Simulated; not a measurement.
# O_i (6-fold void) (−2) in a 56-atom cell of Na2MoO4 (Fd-3m), part 2 of 2

One charge state (−2) of a self-interstitial in Na2MoO4 (Fd-3m), run in a cell of 56 host atoms with 1 O put in.

Plane-wave PAW DFT, PBEsol; relaxation and single points of a defect supercell at fixed charge in a uniform background.

So far: The starting structure; Geometry, PBEsol.

## 3. Single point on the relaxed structure

Level of this step: plane-wave PAW DFT, PBEsol; single point of a charged defect supercell on the structure relaxed with PBEsol.

The relaxed structure is kept and the sampling changed to a 2×2×2 shifted mesh. This run also reports how far each state near the gap is spread.

The sampling is now a 2×2×2 shifted mesh.

File qm2.point/input.yaml:

```yaml
crystal:
  checkpoint: "../qm2.relax.run"
  host: checkpoint
total_charge: -2
basis:
  ecutwfc: 420
  xc_grid: 2
hamiltonian:
  xc: pbesol
kpoints:
  mp_grid: { grid: [2, 2, 2], shift: [0.5, 0.5, 0.5] }
scf:
  occupations: { method: fermi_dirac, width: 0.01 }
  max_iter: 100
output:
  forces: true
  eigenvalues: true
  charged_corrections:
    epsilon: 2.94
    static_epsilon: 6.43
    defect_position: [0.397476, 0.625, 0.352524]
  eigenstates: { localisation: true }
  populations: true
checkpoint:
  read: "../qm2.relax.run"
  write: "../qm2.point.run"
  compress: false
  write_wavefunctions: false
  write_every: 100000
```

Launch:

```
> dft run input.yaml --threads 4 --pin off --max-ram 7536MiB --backend cpu --events-out ev --progress --plain --runs-dir out
```

Numbers of over 12 decimals in the logs are rounded to 6 here.

What it wrote:

```text
[...]
crystal.checkpoint: the structure is that of <dir>, a `relax` run, at its step 15: its result, under pbesol at a charge of -2 e; 57 atoms read, 0 with a starting moment; crystal.structure_sha256 for this input is
[...]
Crystal: 57 atoms, lattice volume = 750.032 Å³
Basis set: ecut = 420 eV, 14771 PW (Γ), exchange–correlation on 128×128×128 points (8 copies of the dense FFT grid, shifted against one another)
Bands: 285, of which v1, the nominal top of the filled ones, is band 228 counted from 1 (227 counted from 0)
Symmetry: 1 space group operations
[...]
k-points: 4 of 8 (time reversal used)
[...]
SCF iter   5: F=-81318.904722 eV  HF=-81318.904722 eV  |F-HF|=3.10e-8  |Δ(HF+E_count)|=   6.07e-8  Δρ=3.15e-6  dr2=9.00e-8  ethr=2.19e-11  ⟨swp⟩=3.2  Hψ=2989  notcnv=0
SCF 1 converged in 5 iterations: F = -81318.904722 eV  dr2 = 9.00e-8
[...]
SCF converged after 5 iterations
Free energy (F): -81318.904722 eV
[...]
Internal energy: -81318.904722 eV  (E = F + TS)
E sigma→0 (E₀):  -81318.904722 eV
Fermi energy:    7.328445 eV
[...]
--- Forces (eV/Å), atoms counted from 1 ---
  atom   1  Na    -0.00013175    -0.00104449    -0.00036538
  atom   2  Na     0.00000828    -0.00159085    -0.00073605
  [... 1 atom left out ...]
  atom   4  Na     0.00015603    -0.00174818     0.00090525
  [... 15 atoms left out ...]
  atom  20  Mo     0.01200865    -0.00221443     0.01296095
  [... 1 atom left out ...]
  atom  22  Mo     0.00948699    -0.01484620     0.00507427
  [... 3 atoms left out ...]
  atom  26  O     -0.00776737     0.00489879     0.00878190
  [... 3 atoms left out ...]
  atom  30  O      0.00022172     0.00160109    -0.00023435
  [... 5 atoms left out ...]
  atom  36  O     -0.00548991    -0.00031680     0.00018279
  [... 5 atoms left out ...]
  atom  42  O      0.00504767     0.00357816    -0.00076063
  [... 6 atoms left out ...]
  atom  49  O     -0.00468663    -0.00226539    -0.00488488
  [... 4 atoms left out ...]
  atom  54  O     -0.00487967    -0.00374704    -0.00310628
  [... 2 atoms left out ...]
  atom  57  O     -0.00595054     0.01019388    -0.00820706
  max |Σ_I F_I| component: 2.17e-4 eV/Å
--- Charged-cell corrections in eV (Makov–Payne, q = -2.000 e, ε = 2.940 of the electrons, 6.430 with the ions) ---
[...]
E_corr1          = +3.059000  (monopole, q²α_M/2εL)
  F Makov-Payne    = n/a  (the rows are of the electrons' constant alone; dft place-levels tells what screens the charge)
[...]
--- Band table (eV) ---
[...]
[... further k-points left out ...]
--- Löwdin populations: 57 sites ---
  site symbol       q [e]
     0     Na      8.2640
     1     Na      8.2673
  [... 1 atom left out ...]
     3     Na      8.2655
  [... 15 atoms left out ...]
    19     Mo     12.4532
  [... 1 atom left out ...]
    21     Mo     12.4357
  [... 3 atoms left out ...]
    25      O      6.7672
  [... 3 atoms left out ...]
    29      O      6.8047
  [... 5 atoms left out ...]
    35      O      6.7670
  [... 5 atoms left out ...]
    41      O      6.7596
  [... 6 atoms left out ...]
    48      O      6.8050
  [... 4 atoms left out ...]
    53      O      6.7667
  [... 2 atoms left out ...]
    56      O      6.8026
  spilling = 0.004860 (of n_electrons = 456.000000)
```

It took 80 s on 4 threads of Arm Neoverse N1, shared host; peak memory 3.9 GiB; 5.2 min of CPU time.

In the SCF lines HF is the Harris–Foulkes energy and dr2 the Hartree energy of the density residual, in eV; the loop may stop once dr2 is under the threshold and the program's other checks hold. Hψ counts applications of the Hamiltonian.

Under PBEsol at a 2×2×2 shifted mesh the largest force component on this structure is 0.01 eV/Å.

States next to the filling edge at the first k-point, on the run's own zero (eigenstates.tsv). The participation number counts the atoms that a state is spread over, of 57; bands count from 0.

```
spin  band  energy (eV)  occupation  participation  largest share on  share
both   222        4.845        2.00            6.3               O36   0.32
both   223        4.889        2.00            6.4               O39   0.27
both   224        5.047        2.00            4.4               O39   0.39
both   225        5.409        2.00            6.0               O57   0.28
both   226        5.946        2.00            3.7               O36   0.43
both   227        6.038        2.00            4.1               O57   0.45
both   228        8.619        0.00           12.3              Mo19   0.19
both   229        8.627        0.00           13.8              Mo17   0.15
both   230        8.653        0.00           13.6              Mo19   0.16
both   231        8.685        0.00           12.5              Mo23   0.21
both   232        8.719        0.00           15.5              Mo21   0.16
```

Under PBEsol at the first k-point of a 2×2×2 shifted mesh, the highest filled state is spread over 4 of 57 atoms, and the lowest empty one, 2.58 eV above it, is spread over 12 of 57 atoms.

Valence electrons by atom (Löwdin), nearest atoms first, with the excess over far atoms of the same element, which can also hold differences between inequivalent host sites (the log counts sites from 0):

```csv
atom,distance from the centre (Å),electrons,excess
O57,0.59,6.803,0.100
Mo22,1.86,12.436,-0.008
Mo20,1.87,12.453,0.010
O49,2.27,6.805,0.103
O42,2.31,6.760,0.057
O54,2.36,6.767,0.064
O30,2.45,6.805,0.102
O26,2.54,6.767,0.065
```

## 4. A twin run

The first relaxation is repeated from another random start, with a change in its input.

File qm2.try0/input.yaml:

```yaml
crystal:
  lattice:
    - [9.08573038, 0.0, 0.0]
    - [0.0, 9.08573038, 0.0]
    - [0.0, 0.0, 9.08573038]
  atoms:
    - { symbol: Na, position: [0.125, 0.125, 0.125] }
    - { symbol: Na, position: [0.125, 0.625, 0.625] }
[... 1 atom line left out ...]
    - { symbol: Na, position: [0.625, 0.625, 0.125] }
[... 3 atom lines left out ...]
    - { symbol: Na, position: [0.625, 0.875, 0.375] }
    - { symbol: Na, position: [0.375, 0.375, 0.125] }
[... 10 atom lines left out ...]
    - { symbol: Mo, position: [0.5, 0.5, 0.5] }
[... 1 atom line left out ...]
    - { symbol: Mo, position: [0.25, 0.75, 0.25] }
[... 3 atom lines left out ...]
    - { symbol: O, position: [0.36275759, 0.86275759, 0.36275759] }
[... 3 atom lines left out ...]
    - { symbol: O, position: [0.38724241, 0.61275759, 0.61275759] }
[... 5 atom lines left out ...]
    - { symbol: O, position: [0.61275759, 0.61275759, 0.38724241] }
[... 5 atom lines left out ...]
    - { symbol: O, position: [0.13724241, 0.63724241, 0.36275759] }
[... 6 atom lines left out ...]
    - { symbol: O, position: [0.38724241, 0.38724241, 0.38724241] }
[... 4 atom lines left out ...]
    - { symbol: O, position: [0.36275759, 0.63724241, 0.13724241] }
[... 2 atom lines left out ...]
    - { symbol: O, position: [0.397476, 0.625, 0.352524] }
  host:
    repeats: [1, 1, 1]
    atoms:
      - { symbol: Na, position: [0.125, 0.125, 0.125] }
      - { symbol: Na, position: [0.125, 0.625, 0.625] }
      # ... 54 more atoms of the perfect host
total_charge: -2
basis:
  ecutwfc: 420
  xc_grid: 2
hamiltonian:
  xc: pbesol
kpoints:
  mp_grid: { grid: [1, 1, 1], shift: [0.25, 0.25, 0.25] }
scf:
  occupations: { method: fixed }
  max_iter: 100
output:
  forces: true
  charged_corrections:
    epsilon: 2.94
    static_epsilon: 6.43
    defect_position: [0.397476, 0.625, 0.352524]
relax:
  f_tol: 0.02
  max_steps: 40
  random_displacement: { amplitude: 0.2, seed: 7991 }
```

What it wrote:

```text
[...]
Crystal: 57 atoms, lattice volume = 750.032 Å³
Basis set: ecut = 420 eV, 14771 PW (Γ), exchange–correlation on 128×128×128 points (8 copies of the dense FFT grid, shifted against one another)
Bands: 285, of which v1, the nominal top of the filled ones, is band 228 counted from 1 (227 counted from 0)
Symmetry: 1 space group operations
k-points: 1
[...]
SCF iter   1: F=—  HF=-81301.298253 eV  |F-HF|=—  |Δ(HF+E_count)|=         —  Δρ=2.94e-2  dr2=8.60e0  ethr=1.77e-3  ⟨swp⟩=5.0  Hψ=832  notcnv=0  defer=55
[...]
SCF iter  19: F=-81299.560899 eV  HF=-81299.560900 eV  |F-HF|=9.91e-7  |Δ(HF+E_count)|=   1.09e-7  Δρ=1.24e-5  dr2=1.66e-6  ethr=2.19e-9  ⟨swp⟩=2.0  Hψ=721  notcnv=0
SCF 1 converged in 19 iterations: F = -81299.560899 eV  dr2 = 1.66e-6
[...]
relax step   1: F+E_penalty+E_count = -81299.56089912 eV  Δ(F+E_penalty+E_count) = +0.000e0 eV  max|allowed force component| = 1.587e1 eV/Å  Δτ_max = 0.0000 Å  (19 SCF iters, dr2 threshold 1.00e-5 eV, accepted)
[...]
relax step   2: F+E_penalty+E_count = -81312.68459786 eV  Δ(F+E_penalty+E_count) = -1.312e1 eV  max|allowed force component| = 5.869e0 eV/Å  Δτ_max = 0.1947 Å  (9 SCF iters, dr2 threshold 1.00e-4 eV, accepted)
[...]
relax step   5: F+E_penalty+E_count = -81318.70485557 eV  Δ(F+E_penalty+E_count) = -3.995e-1 eV  max|allowed force component| = 3.523e-1 eV/Å  Δτ_max = 0.2000 Å  (7 SCF iters, dr2 threshold 1.00e-4 eV, accepted)
[...]
relax step  10: F+E_penalty+E_count = -81318.90703477 eV  Δ(F+E_penalty+E_count) = -1.733e-3 eV  max|allowed force component| = 2.158e-2 eV/Å  Δτ_max = 0.0266 Å  (9 SCF iters, accepted)
[...]
relax step  11: F+E_penalty+E_count = -81318.90723330 eV  Δ(F+E_penalty+E_count) = -1.985e-4 eV  max|allowed force component| = 3.712e-3 eV/Å  Δτ_max = 0.0105 Å  (8 SCF iters, accepted)
NSCF: frozen V_eff on 1 k-points
[...]
SCF converged after 8 iterations
Free energy (F): -81318.907233 eV
[...]
Internal energy: -81318.907233 eV  (E = F + TS)
E sigma→0 (E₀):  -81318.907233 eV
Fermi energy:    6.042102 eV
[...]
--- Forces (eV/Å), atoms counted from 1 ---
  atom   1  Na    -0.00000245    -0.00016812    -0.00033056
  atom   2  Na     0.00049995    -0.00036624    -0.00012187
  [... 1 atom left out ...]
  atom   4  Na     0.00221202    -0.00029836     0.00038107
  [... 15 atoms left out ...]
  atom  20  Mo    -0.00133085    -0.00061339     0.00164130
  [... 1 atom left out ...]
  atom  22  Mo    -0.00165493     0.00208073    -0.00140776
  [... 3 atoms left out ...]
  atom  26  O     -0.00024062     0.00101059     0.00062849
  [... 3 atoms left out ...]
  atom  30  O      0.00070693     0.00037628    -0.00016479
  [... 5 atoms left out ...]
  atom  36  O      0.00371249     0.00076654     0.00161114
  [... 5 atoms left out ...]
  atom  42  O      0.00024397    -0.00141832     0.00141008
  [... 6 atoms left out ...]
  atom  49  O     -0.00040470    -0.00089306     0.00040184
  [... 4 atoms left out ...]
  atom  54  O      0.00082305    -0.00117841    -0.00044759
  [... 2 atoms left out ...]
  atom  57  O     -0.00288168     0.00319420    -0.00362006
  max |Σ_I F_I| component: 1.27e-4 eV/Å
--- Charged-cell corrections in eV (Makov–Payne, q = -2.000 e, ε = 6.430) ---
[...]
E_corr1          = +1.398672  (monopole, q²α_M/2εL)
[...]
--- Band table (eV) ---
[...]
--- Relaxed structure (11 steps of the walk, 11 accepted, 0 SCFs on fresh bases) ---
  F+E_penalty+E_count = -81318.90723330 eV   max|allowed force component| = 3.712e-3 eV/Å
  atoms:
    - { symbol: Na, position: [0.124286, 0.123917, 0.130161] }
    - { symbol: Na, position: [0.123834, 0.629858, 0.615328] }
    [... 1 atom left out ...]
    - { symbol: Na, position: [0.604144, 0.629667, 0.137195] }
[...]
- { symbol: Mo, position: [0.492987, 0.506548, 0.483808] }
    [... 1 atom left out ...]
    - { symbol: Mo, position: [0.257656, 0.742082, 0.250890] }
[...]
- { symbol: O, position: [0.361864, 0.873485, 0.360316] }
[...]
- { symbol: O, position: [0.382230, 0.617136, 0.604282] }
[...]
- { symbol: O, position: [0.646378, 0.610351, 0.409660] }
    [... 5 atoms left out ...]
    - { symbol: O, position: [0.125904, 0.638095, 0.360299] }
    [... 6 atoms left out ...]
    - { symbol: O, position: [0.389693, 0.352752, 0.409848] }
    [... 4 atoms left out ...]
    - { symbol: O, position: [0.314365, 0.686375, 0.068048] }
    [... 2 atoms left out ...]
    - { symbol: O, position: [0.406325, 0.592627, 0.295669] }
```

Elapsed: 3 min, on 4 threads; peak memory 1.4 GiB.

The change under test: another random start. Keys that steer the run, such as step limits, occupations and the start, can differ too, as the input shows.

Relaxation path:

| step | energy less that of the first step (eV) | largest force component (eV/Å) |
| --- | --- | --- |
| 1 | 0.0000 | 15.8670 |
| 2 | -13.1237 | 5.8694 |
| 3 | -17.1759 | 2.1894 |
| 4 | -18.7445 | 0.9136 |
| 5 | -19.1440 | 0.3523 |
| 6 | -19.2617 | 0.2506 |
| 7 | -19.2912 | 0.2777 |
| 8 | -19.3292 | 0.1503 |
| 9 | -19.3444 | 0.0542 |
| 10 | -19.3461 | 0.0216 |
| 11 | -19.3463 | 0.0037 |

The atoms that moved most (Å, from the sites as typed, ahead of the random displacement, the mean shift of all atoms taken out):

```csv
atom,dx,dy,dz,length
O54,-0.423,0.436,-0.611,0.862
O57,0.097,-0.304,-0.499,0.592
Na6,0.181,-0.177,0.346,0.429
O49,0.039,-0.323,0.223,0.395
O36,0.322,-0.032,0.222,0.392
O46,-0.085,0.086,0.277,0.303
Na14,0.063,-0.064,-0.210,0.229
Na4,-0.173,0.032,0.129,0.218
```

With the change (another random start) the relaxation ends 0.000 eV below the first, level with it.

## 5. Outcome

* charge: −2
* total moment: none, the run has no spin polarisation
* energy gained in the first finished relaxation of this state as set up: 6.85 eV, from the start as set up
* largest displacement from the places given at the start: 0.86 Å
* neighbours of O57: Mo 1.96, Mo 2.04, Na 2.33, Na 2.33, O 2.39, O 2.42, O 2.42 Å
* highest filled state at the first k-point: spread over 4 of 57 atoms
* lowest empty state at the first k-point: 2.58 eV above it, spread over 12 of 57 atoms

In words: At charge −2 the cell relaxes by 6.85 eV from its start (a figure that depends in part on that start) in its first finished relaxation; after the last one (PBEsol) atoms stand up to 0.86 Å from the places given at the start; at the first k-point the highest filled state is spread over 4 of 57 atoms and the lowest empty one lies 2.58 eV above it. The energy fell by 6.848 eV from the randomly displaced start; against the sites as typed, O36 ends farthest off, by 0.86 Å, once the mean shift is taken out. With the change (another random start) the relaxation ends 0.000 eV below the first, level with it. Limits: PBEsol makes the gap too small and tends to spread out bound carriers.

[Logs are printed without paths, hosts, clocks, repeated set-up lines and the standing remarks that a program may print on its own settings, such as how far it seeks lower states.]

[Hosts, paths, dates, database ids (printed as entryN), source tags and the programs' standing remarks are cut or masked in the printed files.]

[A defect's name tells the site on which it was built; relaxed atoms can leave that site.]

[For some hosts the program warned that the k-mesh of the response run may be too coarse for force constants and the static dielectric constant; such warnings are not shown here.]
